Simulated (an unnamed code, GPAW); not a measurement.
**Energy-loss spectra of InS (model structure) at finite momentum**

What would EELS show for InS (model structure) at finite q? The cell was made here by substitution or stacking, whether or not such a phase is known. The cell is first relaxed with the unnamed code.

Calculated with GPAW 26.7.0; DFT, LDA, plane-wave PAW (GPAW data sets), scalar-relativistic, RPA, finite momentum transfer.

Most raw output is cut from this account.

### 1. Starting point

The cell holds 4 atoms: 2 In and 2 S. Its edges and angles: a = 3.889 Å, b = 3.889 Å, c = 33.659 Å, α = 90.0°, β = 90.0°, γ = 60.0°. All Ga replaced by In in a single layer of GaS. Vacuum lies along c. The height across the vacuum is the one that the program set for its solve, not the one typed.

### 2. Relaxation

Spectra hang on bond lengths, so the cell is first brought to its minimum.

This step: DFT, LDA, plane-wave PAW, default files, scalar-relativistic, relaxation (unnamed code).

Contents of input.yaml:

```yaml
crystal:
  lattice:
    - [3.8894005705, -2.9e-09, 0.0]
    - [1.9447002878, 3.3683196981, 0.0]
    - [0.0, 0.0, 20.56739631]
  atoms:
    - { symbol: In, position: [0.6666666667, 0.6666666667, 0.56392366] }
    - { symbol: In, position: [0.6666666667, 0.6666666667, 0.43607634] }
    - { symbol: S, position: [0.0, 0.0, 0.6198394] }
    - { symbol: S, position: [0.3333333333, 0.3333333333, 0.3801606] }
  periodic: [true, true, false]
kpoints:
  mp_grid: { grid: [7, 7, 1] }
scf:
  occupations: { method: fermi_dirac, width: 0.05 }
hamiltonian:
  xc: lda
output:
  forces: true
  stress: true
relax:
  f_tol: 0.02
  max_steps: 50
  cell: {}
```

Started as:

```console
> dft run input.yaml --threads 1 --pin off --max-ram 4096MiB --backend cpu --events-out ev --progress --plain --runs-dir out
```

The job ended after 26 s (1 thread of Arm Neoverse V2, shared host; peak memory 0.49 GiB).

With the open boundary the program solves in a cell lengthened to 33.7 Å along the normal; volumes below are of that cell.

Step by step:

```
step  energy less that of the first step (eV)  largest force component (eV/Å)  volume (Å³)
   1                                   0.0000                          0.8586       440.96
   2                                  -0.0327                          0.5063       428.05
   3                                  -0.0683                          0.1736       425.56
   4                                  -0.0703                          0.0581       422.61
   5                                  -0.0710                          0.0096       423.20
  6*                                  -0.0704                          0.0099       423.20
```

Relaxation steps marked * repeat the geometry before them on a plane-wave basis chosen anew for their cell, so energy and pressure can jump there.

Forces are held to the 12 operations that the run works with; a distortion that breaks them can't arise in this run.

```
cell as run  before  after  change
      a (Å)   3.889  3.810  -2.0 %
      b (Å)   3.889  3.810  -2.0 %
```

The atoms that moved most (Å, along periodic axes as changes of fractional coordinates times the final cell, across vacuum about the mean position):

```
atom     dx     dy      dz  length
  S4  0.000  0.000  -0.084   0.084
  S3  0.000  0.000   0.084   0.084
 In1  0.000  0.000   0.055   0.055
 In2  0.000  0.000  -0.055   0.055
```

The relaxed structure:

```xyz
4
Lattice="3.8103 0.0000 0.0000 1.9051 3.2998 0.0000 0.0000 0.0000 33.6591" Properties=species:S:1:pos:R:3
In    3.8103    2.1999   11.6534
In    3.8103    2.1999    8.9140
S     0.0000    0.0000   12.8326
S     1.9051    1.0999    7.7348
```

The relaxation ends with a largest force component of 0.0099 eV/Å.

### 3. Ground state

First the ground state: is it a metal or has it a gap?

This step: DFT, LDA, plane-wave PAW (GPAW data sets), scalar-relativistic, ground state (GPAW 26.7.0).

The cell differs from the one that the last finished run ended in (c 33.659 → 20.567 Å).

Contents of gs.py:

```python
from ase import Atoms
from ase.dft.bandgap import bandgap
from gpaw import GPAW, PW, FermiDirac

atoms = Atoms(['In', 'In', 'S', 'S'],
              cell=[[3.810274882502, -0.000000002864, 0.000000000000],
                    [1.905137443732, 3.299794842216, 0.000000000000],
                    [0.000000000000, 0.000000000000, 20.567396310000]],
              scaled_positions=[[0.666666666667, 0.666666666667, 0.566597484100],
                                [0.666666666667, 0.666666666667, 0.433402515900],
                                [1.000000000000, 1.000000000000, 0.623927619700],
                                [0.333333333333, 0.333333333333, 0.376072380300]],
              pbc=[True, True, False])
atoms.calc = GPAW(mode=PW(400), xc='LDA', kpts={'size': (7, 7, 1), 'gamma': True},
                  occupations=FermiDirac(0.05), maxiter=150, txt='gs.txt')
print('energy (eV)', atoms.get_potential_energy())
print('Fermi level (eV)', atoms.calc.get_fermi_level())
print('valence electrons', atoms.calc.get_number_of_electrons())
print('gap (eV)', bandgap(atoms.calc, output=None)[0])
print('direct gap (eV)', bandgap(atoms.calc, direct=True, output=None)[0])
atoms.calc.write('gs.gpw')
```

Started as:

```console
> OMP_NUM_THREADS=1 python gs.py
```

Read-outs, printed or worked out from the files:

* energy: -17.90 eV
* Fermi energy: -1.473 eV
* gap on the k-mesh: 1.845 eV
* direct gap on the mesh: 1.936 eV
* electrons: 38

There is a gap, 1.84 eV on this mesh (points off the mesh can give less).

### 4. Bands for the response

The response needs many more empty bands than the density does.

This step: DFT, LDA, plane-wave PAW (GPAW data sets), scalar-relativistic, bands at fixed density (GPAW 26.7.0).

Contents of nscf.py:

```python
from ase.dft.bandgap import bandgap
from gpaw import GPAW, FermiDirac

calc = GPAW('gs.gpw').fixed_density(kpts={'size': (24, 24, 1), 'gamma': True}, nbands=70, convergence={'bands': 64},
                                    occupations=FermiDirac(0.001), txt='nscf.txt')
print('gap (eV)', bandgap(calc, output=None)[0])
print('direct gap (eV)', bandgap(calc, direct=True, output=None)[0])
print('top band over the Fermi level (eV)', min(calc.get_eigenvalues(kpt=k)[63] for k in range(len(calc.get_ibz_k_points()))) - calc.get_fermi_level())
calc.write('full.gpw', mode='all')
```

Started as:

```console
> OMP_NUM_THREADS=1 python nscf.py
```

This step gave:

* gap on the k-mesh: 1.829 eV

### 5. Loss at finite momentum

At finite momentum transfer the loss function −Im 1/ε shows plasmons and single-particle transitions.

This step: DFT, LDA, plane-wave PAW (GPAW data sets), scalar-relativistic, RPA, finite momentum transfer (GPAW 26.7.0).

Contents of eels.py:

```python
import numpy as np
from gpaw.response.df import DielectricFunction

df = DielectricFunction('full.gpw', frequencies={'type': 'nonlinear', 'domega0': 0.03, 'omega2': 8},
                        ecut=30,
                        eta=0.1,
                        nbands=64,
                        truncation='2D',
                        txt='df.txt')
for i, q_c in enumerate([[0.0833333333, 0.0000000000, 0.0000000000], [0.2500000000, 0.0000000000, 0.0000000000], [0.5000000000, 0.0000000000, 0.0000000000]]):
    df.get_eels_spectrum(xc='RPA', q_c=np.array(q_c), filename=f'eels_{i}.csv')
```

Started as:

```console
> OMP_NUM_THREADS=1 python eels.py
```

This step gave:

| Quantity | Value |
| --- | --- |
| centre of weight of the strongest loss peak in the window | 10.96 eV |

The momentum lies along (0.87, -0.50, 0.00); shown as far as the bands summed reach, 18 eV; for a sheet the height is as the program scales it. The loss function −Im 1/ε(q,E) by energy loss; read off at these points:

```
energy loss (eV)  q = 0.16 Å⁻¹  q = 0.48 Å⁻¹  q = 0.95 Å⁻¹
            0.00             0             0             0
            0.50        9.5e-4        4.0e-4        2.7e-4
            1.00       0.00202        8.4e-4        5.7e-4
            1.50       0.00340       0.00142        9.8e-4
            2.00       0.00572       0.00248       0.00175
            2.50        0.0150        0.0102       0.00663
            3.00        0.0702        0.0259        0.0172
            3.50        0.0853        0.0313        0.0492
            4.00        0.0859        0.0451        0.0390
            4.50         0.152        0.0542        0.0340
            5.00         0.206        0.0661        0.0419
            5.50         0.204        0.0888        0.0546
            6.00         0.264         0.121        0.0682
            6.50         0.497         0.136        0.0847
            7.00         0.603         0.153         0.101
            7.50         0.709         0.219        0.0984
            8.00         0.760         0.255        0.0879
            8.50         0.733         0.228         0.107
            9.00         0.821         0.249         0.145
            9.50         0.897         0.294         0.157
           10.00          1.08         0.330         0.191
           10.50          1.13         0.363         0.184
           11.00          1.19         0.381         0.206
           11.50          1.30         0.464         0.193
           12.00          1.37         0.498         0.181
           12.50          1.02         0.512         0.187
           13.00         0.720         0.657         0.241
           13.50         0.646         0.676         0.250
           14.00         0.567         0.714         0.267
           14.13         0.529         0.727         0.273
           14.50         0.442         0.675         0.268
           15.00         0.396         0.604         0.263
           15.50         0.359         0.529         0.258
           16.00         0.370         0.461         0.272
           16.50         0.354         0.419         0.302
           17.00         0.378         0.445         0.325
           17.50         0.375         0.473         0.372
```

The loss function −Im 1/ε(q,E) (q = 0.16 Å⁻¹) has its highest peak at 11.9 eV.

### 6. Summary of results

```
centre of weight of the strongest loss peak in the window (loss at finite momentum, q = 0.16 per Å) : 11.0 eV
```

In words: At q = 0.16 Å⁻¹ the loss function has distinct maxima near 7.8 eV, 10.7 eV, 11.2 eV and 12.0 eV. Heights and fine structure depend on the k-mesh and the broadening typed. The window ends at 18 eV, and stronger loss can lie above it. Excitons are missing, and the LDA gap sets the onset of loss too low as a rule.

[Machine, clock and banner lines and Python warnings are left out of the logs.]

[Logs are printed without paths, hosts, clocks, repeated set-up lines and the standing remarks that a program may print on its own settings, such as how far it seeks lower states.]

[Hosts, paths, dates, database ids (printed as entryN), source tags and the programs' standing remarks are cut or masked in the printed files.]
